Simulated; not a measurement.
# Trilayer T-MgI2: surface electronic structure, part 2 of 3

How far below the vacuum do the levels of trilayer T-MgI2 lie, and where along the normal do they sit?

DFT, PBEsol, plane-wave PAW, default files, scalar-relativistic (the session's first sound run).

So far, ionisation potential, upper face (eV): step 3 (relaxing the atoms) 6.32.

## Step 4: Bands by layer

The main run: bands along the zone's path, each state's share in the top and middle regions, the DOS and the planar potential.

Input file input.yaml:

```yaml
crystal:
  lattice:
    - [4.1400000002, 0.0, 0.0]
    - [-2.0700000001, 3.5853451718, 0.0]
    - [0.0, 0.0, 32.2]
  atoms:
    - { symbol: I, position: [0.3333333333, 0.6666666667, 0.7536865511] }
    - { symbol: Mg, position: [0.0, 0.0, 0.7024271713] }
    - { symbol: I, position: [0.6666666667, 0.3333333333, 0.6512883622] }
    - { symbol: I, position: [0.3333333333, 0.6666666667, 0.5510101479] }
    - { symbol: Mg, position: [0.0, 0.0, 0.5] }
    - { symbol: I, position: [0.6666666667, 0.3333333333, 0.4489898521] }
    - { symbol: I, position: [0.3333333333, 0.6666666667, 0.3487116378] }
    - { symbol: Mg, position: [0.0, 0.0, 0.2975728287] }
    - { symbol: I, position: [0.6666666667, 0.3333333333, 0.2463134489] }
kpoints:
  mp_grid: { grid: [6, 6, 1] }
scf:
  occupations: { method: fermi_dirac, width: 0.02 }
  n_extra_bands: 16
hamiltonian:
  xc: pbesol
  pseudopotentials: { kind: paw }
output:
  forces: true
  write_potential: true
  volumetric_format: []
  efg: { contact_densities: true }
  dos:
    projected: true
    de: 0.05
    e_range: [-30, 12]
    method: { smearing: { sigma: 0.12, scheme: gaussian } }
  eigenstates:
    kpoints:
      - [0.33333333, 0.33333333, 0.0]
      - [0.31666667, 0.31666667, 0.0]
      - [0.3, 0.3, 0.0]
      - [0.28333333, 0.28333333, 0.0]
      - [0.26666667, 0.26666667, 0.0]
      - [0.25, 0.25, 0.0]
      # [... 40 more points ...]
      - [0.36666667, 0.26666667, 0.0]
      - [0.35, 0.3, 0.0]
    e_range: [-8.0, 6.0]
    unfold:
      supercell_matrix: [[1, 0, 0], [0, 1, 0], [0, 0, 1]]
      layers:
        axis: 3
        edges: [0.12209, 0.323142, 0.423171, 0.576829, 0.676858, 0.877909]
```

On the command line:

```
dft run input.yaml --threads 4 --pin off --max-ram 12288MiB --backend cpu --events-out ev --progress --plain --runs-dir out
```

Numbers of over 12 decimals in the logs are rounded to 6 here.

The program printed:

```text
[...]
Crystal: 9 atoms, lattice volume = 477.955 Å³
Basis set: ecut = 420 eV, 9179 PW (Γ), exchange–correlation on 60×60×432 points (8 copies of the dense FFT grid, shifted against one another)
Bands: 82, of which v1, the nominal top of the filled ones, is band 66 counted from 1 (65 counted from 0)
Symmetry: 12 space group operations
[...]
k-points: 7 of 36
[...]
SCF iter   1: F=—  HF=-50339.405026 eV  |F-HF|=—  |Δ(HF+E_count)|=         —  Δρ=1.71e-3  dr2=1.80e-2  ethr=1.77e-3  ⟨swp⟩=12.3  Hψ=3084  notcnv=0  defer=21
[...]
SCF iter   8: F=-50339.403240 eV  HF=-50339.403240 eV  |F-HF|=2.04e-9  |Δ(HF+E_count)|=   6.41e-8  Δρ=6.80e-7  dr2=6.30e-9  ethr=5.50e-11  ⟨swp⟩=11.0  Hψ=3475  notcnv=0
SCF 1 converged in 8 iterations: F = -50339.403240 eV  dr2 = 6.30e-9
[...]
SCF converged after 8 iterations
an eigenvalue changed by more than its tolerance at an iteration that met the thresholds in force, so the SCF went on 1 time: the last check found none over its tolerance
Free energy (F): -50339.403240 eV
[...]
Internal energy: -50339.403240 eV  (E = F + TS)
E sigma→0 (E₀):  -50339.403240 eV
Fermi energy:    2.607327 eV
[...]
--- Forces (eV/Å), atoms counted from 1 ---
  atom   1  I      0.00000000     0.00000000     0.07209560
  atom   2  Mg     0.00000000    -0.00000000     0.03155205
  atom   3  I      0.00000000    -0.00000000     0.03248054
  atom   4  I     -0.00000000     0.00000000    -0.00758958
  atom   5  Mg     0.00000000     0.00000000     0.00000000
  atom   6  I      0.00000000    -0.00000000     0.00758958
  atom   7  I      0.00000000     0.00000000    -0.03248054
  atom   8  Mg     0.00000000     0.00000000    -0.03155205
  atom   9  I      0.00000000    -0.00000000    -0.07209560
  max |Σ_I F_I| component: 2.31e-18 eV/Å
[...]
atom   1  I  V_zz =    -5.724802   η = 0.0000   by run symmetry: allowed
            electrostatic potential = -8882.166810 V   contact ρ = 1601676.821782 e/Å³
  atom   2  Mg V_zz =    +0.022507   η = 0.0000   by run symmetry: allowed
            electrostatic potential = -1095.209764 V   contact ρ = 7762.441203 e/Å³
  atom   3  I  V_zz =    -5.911203   η = 0.0000   by run symmetry: allowed
            electrostatic potential = -8882.135461 V   contact ρ = 1601678.904086 e/Å³
  atom   4  I  V_zz =    -6.071085   η = 0.0000   by run symmetry: allowed
            electrostatic potential = -8882.133781 V   contact ρ = 1601678.887147 e/Å³
  atom   5  Mg V_zz =    +0.039037   η = 0.0000   by run symmetry: allowed
            electrostatic potential = -1095.217183 V   contact ρ = 7762.467194 e/Å³
  atom   6  I  V_zz =    -6.071085   η = 0.0000   by run symmetry: allowed
            electrostatic potential = -8882.133781 V   contact ρ = 1601678.887147 e/Å³
  atom   7  I  V_zz =    -5.911203   η = 0.0000   by run symmetry: allowed
            electrostatic potential = -8882.135461 V   contact ρ = 1601678.904086 e/Å³
  atom   8  Mg V_zz =    +0.022507   η = 0.0000   by run symmetry: allowed
            electrostatic potential = -1095.209764 V   contact ρ = 7762.441203 e/Å³
  atom   9  I  V_zz =    -5.724802   η = 0.0000   by run symmetry: allowed
            electrostatic potential = -8882.166810 V   contact ρ = 1601676.821782 e/Å³
--- Band table (eV; the first three rows and the last of 7) ---
  k-point 0: bands = [... 62 lower, 0.7353, 0.7752, 0.7752, 0.8516, 4.6370, 4.9816, 5.3937, 5.4786, ... 12 higher]
  k-point 1: bands = [... 62 lower, 0.5377, 0.6519, 0.7263, 0.8290, 5.4046, 5.5081, 5.6236, 6.1675, ... 12 higher]
  k-point 2: bands = [... 62 lower, 0.3230, 0.4064, 0.4211, 0.5162, 4.6405, 4.8365, 4.9649, 5.8978, ... 12 higher]
  k-point 6: bands = [... 62 lower, -0.0086, -0.0086, 0.3299, 0.3299, 4.7758, 5.2052, 5.6888, 6.7635, ... 12 higher]
```

Elapsed: 18 s, on 4 threads of Intel Xeon Platinum 8488C (Sapphire Rapids), shared host; peak memory 1.8 GiB.

This step gave:

```yaml
free_energy: -50339.4032 eV
ionisation_potential_upper_face: 6.278 eV
upper_vacuum_level_less_the_lowest_empty_level_kohn_sham_affinity: 2.811 eV
ionisation_potential_lower_face: 6.278 eV
gap_on_the_path: 3.467 eV
```

A(k,E), total over k along the path and E. Zero: valence-band maximum.

Ten even steps from '_' (0.0 eV⁻¹) to '@' (16.7 eV⁻¹), each cell a mean:
```
....----==**==----====++++++====------::....::::::::----::..
::::....::::==++--::--::::::----::::::::::::::::::::----::::
____........__..----..________::::::::::::::::..::::::______
__________..::::::::--::::::--::..____......::::::__________
......::::..______..::::::::::......::..____________........
________________________..____________..::::::::::::..______
____________________________________________________________
____________________________________________________________
____________________________________________________________
____________________________________________________________
____________________________________________________________
________________......::::::......__________________________
::....::::::--==++**##@@@@@@%%**==========--::::::::......::
------::--====----++==......--==++====----========--------::
....::----::::::==::..______....::::::::::------==----::....
------::::::--::__________________::..........____..::::::--
====--::::::......______________....::::::............::====
--------::::::......................::::::::::::..::::------
__________________________________________..::::::::..______
____________________________________________________________
____________________________________________________________
____________________________________________________________
```
Columns: k along the path (Å⁻¹) from 0 to 2.39; rows upwards: E (eV) from -5.94 to 6.96.

A(k,E), top over k along the path and E. Zero: valence-band maximum.

Ten even steps from '_' (0.00 eV⁻¹) to '@' (3.19 eV⁻¹), each cell a mean:
```
::::----++**==::--==++******++++----==--::::::::::--==++::::
::::::::::--++**==--==------====----------::::::::--====--::
____............====..________::::--::::::::--------..______
__..______..::----::--::::::--::::..__............__________
..::::::::::______..::::--::::::..::::::____________::::....
________________________..____________..------::--::..______
____________________________________________________________
____________________________________________________________
____________________________________________________________
____________________________________________________________
____________________________________________________________
____________________....::::....____________________________
........::::--==****%%@@@@@@%%**========----::::::..........
--==--::--++++----++==......--++**++======================--
....------::::--==....______....----::::--------====--::....
--------------::__________________..::....________..::------
++==--::::::..........................::::::........::--==++
----------::::::::..::::..::::..::::::::::--::::::::::------
__________________________________________..::::::....______
____________________________________________________________
____________________________________________________________
____________________________________________________________
```
Columns: k along the path (Å⁻¹) from 0 to 2.39; rows upwards: E (eV) from -5.94 to 6.96.

A(k,E), middle over k along the path and E. Zero: valence-band maximum.

Ten even steps from '0' (0.01 eV⁻¹) to '9' (5.19 eV⁻¹), each cell a mean:
```
012345422334443332211111112210
111011343221112221112233222211
000110002200000122111100022000
110000122232223210011122200011
001122100011211111110000001100
100000000000100000012222221101
000000000000000000000000000000
000000000000000000000000000000
000000000000000000000000000000
000000000000000000000000000000
000000000000000000000000000000
000000001112221110000000000000
222222344569997544443322222222
111123433441013444333334332211
112333224210000122222223322211
333221220000000001111110013223
443222101000000011121111111244
333222211110001111123211112333
000000000000000000000122221000
000000000000000000000000000000
000000000000000000000000000000
000000000000000000000000000000
```
Columns: k along the path (Å⁻¹) from 0 to 2.39; rows upwards: E (eV) from -5.94 to 6.96.

Peaks of A(k,E) at the labelled points: for each region the eleven nearest the zero at most, each over 6 % of that point's highest, and the highest may be left out; weight and spread sum the levels within three half widths or 0.3 eV, so near peaks share levels. Peaks of the spectral function, the first 40 of 99 rows:

```tsv
point	weight on	E (eV)	A (1/eV)	weight near the peak	rms spread of levels (eV)
K	total	-3.34	8.914	3	0.089
K	total	-3.26	8.443	3	0.089
K	total	-2.92	13.88	4	0.11
K	total	-2.7	14.23	6	0.183
K	total	-2.48	13.97	5	0.156
K	total	-2.3	7.999	4	0.159
K	total	-2.08	7.546	3	0.149
K	total	-1.92	7.216	2	0.081
K	total	-1.24	13.14	2	0
K	total	-0.86	13.2	2	0
K	total	-0.52	13.09	2	0
K	top	-3.34	2.289	0.605	0.074
K	top	-3.26	1.866	0.605	0.074
K	top	-2.92	1.508	0.73	0.097
K	top	-2.7	3.684	1.217	0.159
K	top	-2.48	3.356	1.184	0.148
K	top	-2.3	1.411	0.92	0.169
K	top	-2.08	1.921	0.566	0.132
K	top	-1.92	1.066	0.407	0.076
K	top	-1.24	2.56	0.387	0
K	top	-0.86	3.808	0.587	0
K	top	-0.52	1.853	0.276	0
K	middle	-3.46	3.801	0.951	0.106
K	middle	-3.24	2.659	0.951	0.106
K	middle	-2.92	6.49	1.072	0.058
K	middle	-2.7	1.125	1.779	0.216
K	middle	-2.48	4.783	1.253	0.113
K	middle	-2.3	3.356	1.187	0.095
K	middle	-1.92	2.921	0.456	0.028
K	middle	-1.24	4.368	0.675	0
K	middle	-0.86	0.672	0.075	0
K	middle	-0.52	5.087	0.794	0
K	middle	3.92	2.458	0.395	0
Γ	total	-3.64	6.506	1	0
Γ	total	-3.26	6.484	1	0
Γ	total	-2.8	6.474	1	0
Γ	total	-1.32	6.519	1	0
Γ	total	-0.64	9.666	7	0.089
Γ	total	-0.44	22.74	9	0.143
Γ	total	-0.1	26.93	9	0.126
```

The DOS has structure finer than the step of the table below, so its rows give means over 1 eV, whole bins alone (the curve runs from -14.0 to 6.78 eV). Peaks (eV: height): total -11.3: 24.0, -0.7: 17.9, 6.0: 14.8, 6.5: 13.7; I 5p -3.5: 7.90, -3.1: 9.82, -1.2: 12.9, -0.7: 17.5; I 5s -11.3: 23.6; Mg 3s -11.7: 0.623, -3.5: 2.33, 4.2: 3.47, 4.7: 3.24; Mg 3p* 6.0: 14.0, 6.5: 13.1.

* holds the states left over by the projection beside any projected weight of its own. Table of DOS by E, zero at the valence-band maximum; means over each step; values in states/eV/cell:

```tsv
E (eV)	total	I 5p	I 5s	Mg 3s	Mg 3p*
-13	2.8e-4	0	2.2e-4	5.4e-5	0
-12	4.23	0.0485	3.80	0.374	0.00418
-11	7.77	0.0464	7.64	0.0756	0.0130
-10	0	0	0	0	0
-9	0	0	0	0	0
-8	0	0	0	0	0
-7	0	0	0	0	0
-6	0	0	0	0	0
-5	0	0	0	0	0
-4	1.90	1.43	0.0351	0.421	0.0115
-3	8.17	6.95	0.213	0.880	0.127
-2	7.52	7.17	0.0321	0.0987	0.212
-1	13.5	13.1	0.0313	0.0570	0.273
0	4.92	4.85	0.00466	0.00305	0.0594
1	0	0	0	0	0
2	0	0	0	0	0
3	0.167	0.0340	0.00209	0.0950	0.0357
4	3.79	0.858	0.0699	1.92	0.947
5	4.37	0.531	0.106	1.07	2.66
6	9.73	0.256	0.0239	0.277	9.17
```

Sums over each group's atoms; a table of it gives point samples, which can step over narrow peaks. DOS of the group against E, zero at the valence-band maximum; 7 of 9 lines; values in states/eV:

```tsv
E (eV)	other layers: I 5p	other layers: I 5s	layer 1: I 5p	layer 3: I 5p	layer 3: I 5s	layer 1: I 5s	middle: Mg 3s
-13	0	0	0	0	0	0	0
-12	0.0259	1.96	0.00510	0.00655	0.555	0.413	0.172
-11	0.00700	1.76	0.00145	0.00189	0.428	0.539	0.00515
-10	0	0	0	0	0	0	0
-9	0	0	0	0	0	0	0
-8	0	0	0	0	0	0	0
-7	0	0	0	0	0	0	0
-6	0	0	0	0	0	0	0
-5	0	0	0	0	0	0	0
-4	0.198	0.00204	0.0238	0.0320	2.3e-4	3.4e-4	0.0430
-3	5.18	0.150	1.27	1.43	0.0431	0.0424	0.174
-2	5.50	0.0117	1.45	1.32	0.00281	0.00373	0.0463
-1	7.75	0.0272	2.45	1.77	0.00584	0.00608	0.0275
0	2.15	0.00303	0.383	0.495	0.00152	2.8e-4	3.9e-5
1	0	0	0	0	0	0	0
2	0	0	0	0	0	0	0
3	0	0	0	0	0	0	0
4	0.668	0.0490	0.158	0.154	0.0143	0.0148	0.760
5	0.144	0.0233	0.0376	0.0326	0.00562	0.00578	0.142
6	0.217	0.0183	0.0679	0.0627	0.00583	0.00573	0.0806
```

This run's widths, added to any smearing of the DOS itself: Gaussian 0.6 eV, Lorentzian 0.2 eV plus 0.03 an eV of depth. The intensity by binding energy, zero at the valence-band maximum; values in % of the maximum within 13 eV:

```tsv
binding energy (eV)	21.2 eV	150 eV	400 eV	1486.7 eV	9251.7 eV
-1.0	2.48	1.70	2.58	2.58	1.68
-0.5	7.23	4.71	7.33	7.40	4.75
0.0	36.9	23.4	36.9	37.4	23.8
0.5	90.0	57.9	89.9	90.4	57.4
1.0	94.2	61.9	94.3	94.0	59.5
1.5	71.7	47.4	72.2	72.0	45.7
2.0	56.7	37.8	57.5	57.4	36.5
2.5	45.3	31.5	47.2	46.8	30.1
3.0	50.0	38.8	55.1	53.3	34.5
3.5	37.7	31.9	43.6	41.4	26.7
4.0	12.7	10.9	14.9	14.1	9.12
4.5	3.37	2.96	4.03	3.85	2.58
5.0	1.62	1.56	2.07	1.97	1.41
5.5	1.03	1.14	1.47	1.39	1.06
6.0	0.735	0.983	1.21	1.13	0.928
6.5	0.556	0.939	1.10	1.01	0.900
7.0	0.437	0.977	1.10	0.991	0.947
7.5	0.355	1.10	1.18	1.05	1.07
8.0	0.294	1.32	1.37	1.20	1.30
8.5	0.248	1.71	1.73	1.50	1.69
9.0	0.212	2.41	2.38	2.05	2.39
9.5	0.184	3.80	3.71	3.17	3.78
10.0	0.161	7.27	7.01	5.97	7.23
10.5	-	20.3	19.4	16.5	20.1
11.0	-	68.5	65.4	55.5	68.1
11.5	-	96.9	93.1	79.1	97.0
12.0	-	50.0	48.3	41.0	50.1
12.5	-	16.9	16.3	13.9	16.9
13.0	-	6.43	6.23	5.30	6.43
13.5	-	3.38	3.28	2.80	3.38
14.0	-	-	-	-	-
```

Maxima picked by a test of local sharpness, so broad peaks and shoulders can be missing; peaks within 0.45 eV of a curve's cut are left out. Valence peaks, by row:

```tsv
photon energy (eV)	binding energy (eV)	height (% of the maximum within 13 eV)	main shell	its share (%)
21.2	3.044	50.17	I 5p	99.17
21.2	0.7443	100	I 5p	99.95
150	11.39	100	I 5s	98.21
150	3.144	39.63	I 5p	77.55
150	0.7943	65.15	I 5p	97.8
400	11.39	95.92	I 5s	98.38
400	3.094	55.62	I 5p	88.41
400	0.7443	100	I 5p	99.14
1487	11.39	81.52	I 5s	98.75
1487	3.044	53.65	I 5p	93.14
1487	0.7443	100	I 5p	99.51
9252	11.39	100	I 5s	99.49
9252	3.044	34.75	I 5p	91.05
9252	0.7443	63.33	I 5p	99.24
```

The planar mean, electrostatic potential oscillates, so the rows of the table below give means over windows of 1 Å about each position, cut where the curve ends. Its maxima inside the range that stand out by 2 % of the span (Å: eV): 8.9: -0.969, 10.3: -1.02, 12.8: 5.43, 15.4: -1.12, 16.8: -1.12, 19.4: 5.43, 21.9: -1.02, 23.3: -0.969. Its minima: 8.5: -1.69, 9.5: -4.68, 10.6: -1.71, 15.1: -1.76, 16.1: -4.72, 17.1: -1.76, 21.6: -1.71, 22.7: -4.68, 23.7: -1.69.

From the valence-band maximum. Planar mean, electrostatic potential against z; means over each step:

z (Å), planar mean, electrostatic potential (eV) and a bar from the least value:
```
        0       6.28 ##############################
        1       6.28 ##############################
        2       6.28 ##############################
        3       6.28 ##############################
        4       6.28 ##############################
        5       6.27 ##############################
        6       6.03 #############################
        7       2.68 ###################
        8      -0.65 ########
        9      -2.09 ####
       10      -2.60 ##
       11      -0.90 ########
       12       1.73 ################
       13       4.86 ##########################
       14       0.38 ############
       15      -1.22 #######
       16      -3.35 
       17      -1.46 ######
       18      -0.17 ##########
       19       4.26 ########################
       20       2.82 ###################
       21      -0.63 ########
       22      -2.03 ####
       23      -2.69 ##
       24      -0.91 ########
       25       1.58 ###############
       26       5.83 #############################
       27       6.26 ##############################
       28       6.28 ##############################
       29       6.28 ##############################
       30       6.28 ##############################
       31       6.28 ##############################
       32       6.28 ##############################
```

Shapes are the site's partial DOS without matrix elements, which overweights lines from ligand s bands. The intensity, Mg L2,3 by emission energy less the core level's binding energy, zero at the valence-band maximum; read off at these points:

```tsv
emission energy less the core level's binding energy (eV)	intensity, Mg L2,3 (% of the unpolarised maximum)
-14.00	0.408
-13.50	0.704
-13.00	1.59
-12.50	6.73
-12.00	23.0
-11.82	26.0
-11.50	20.7
-11.00	6.26
-10.50	1.53
-10.00	0.690
-9.50	0.420
-9.00	0.298
-8.50	0.237
-8.00	0.206
-7.50	0.196
-7.00	0.204
-6.50	0.233
-6.00	0.294
-5.50	0.421
-5.00	0.721
-4.50	1.96
-4.00	21.0
-3.50	94.8
-3.42	99.5
-3.00	57.3
-2.50	11.3
-2.00	8.66
-1.50	5.41
-1.00	5.09
-0.50	1.99
0.00	0.384
0.50	0.149
1.00	0.105
```

Sums over each group's atoms; left-over states aren't shared out by site. Site centres, by row:

```tsv
group	element	shell	occupied states	centre of occupied part (eV)	centre up to the window's top (eV)
layer 1	I	5s	1.959	-11.19	-10.92
layer 1	I	5p	5.607	-1.593	-1.272
layer 2	Mg	3s	0.636	-5.193	1.023
layer 3	I	5s	1.959	-11.22	-10.94
layer 3	I	5p	5.605	-1.659	-1.349
middle	Mg	3s	0.6372	-5.207	0.9955
other layers	I	5s	7.836	-11.21	-10.94
other layers	I	5p	22.42	-1.645	-1.331
other layers	Mg	3s	0.636	-5.193	1.023
```

(Part 2 of 3 ends here.)

[Logs are printed without paths, hosts, clocks, repeated set-up lines and the standing remarks that a program may print on its own settings, such as how far it seeks lower states.]

[Hosts, paths, dates, database ids (printed as entryN), source tags and the programs' standing remarks are cut or masked in the printed files.]

[Maps of the electrostatic potential energy from the program leave out the sawtooth potential of an applied field or a dipole correction, so their vacuum need not be flat; work functions include it.]
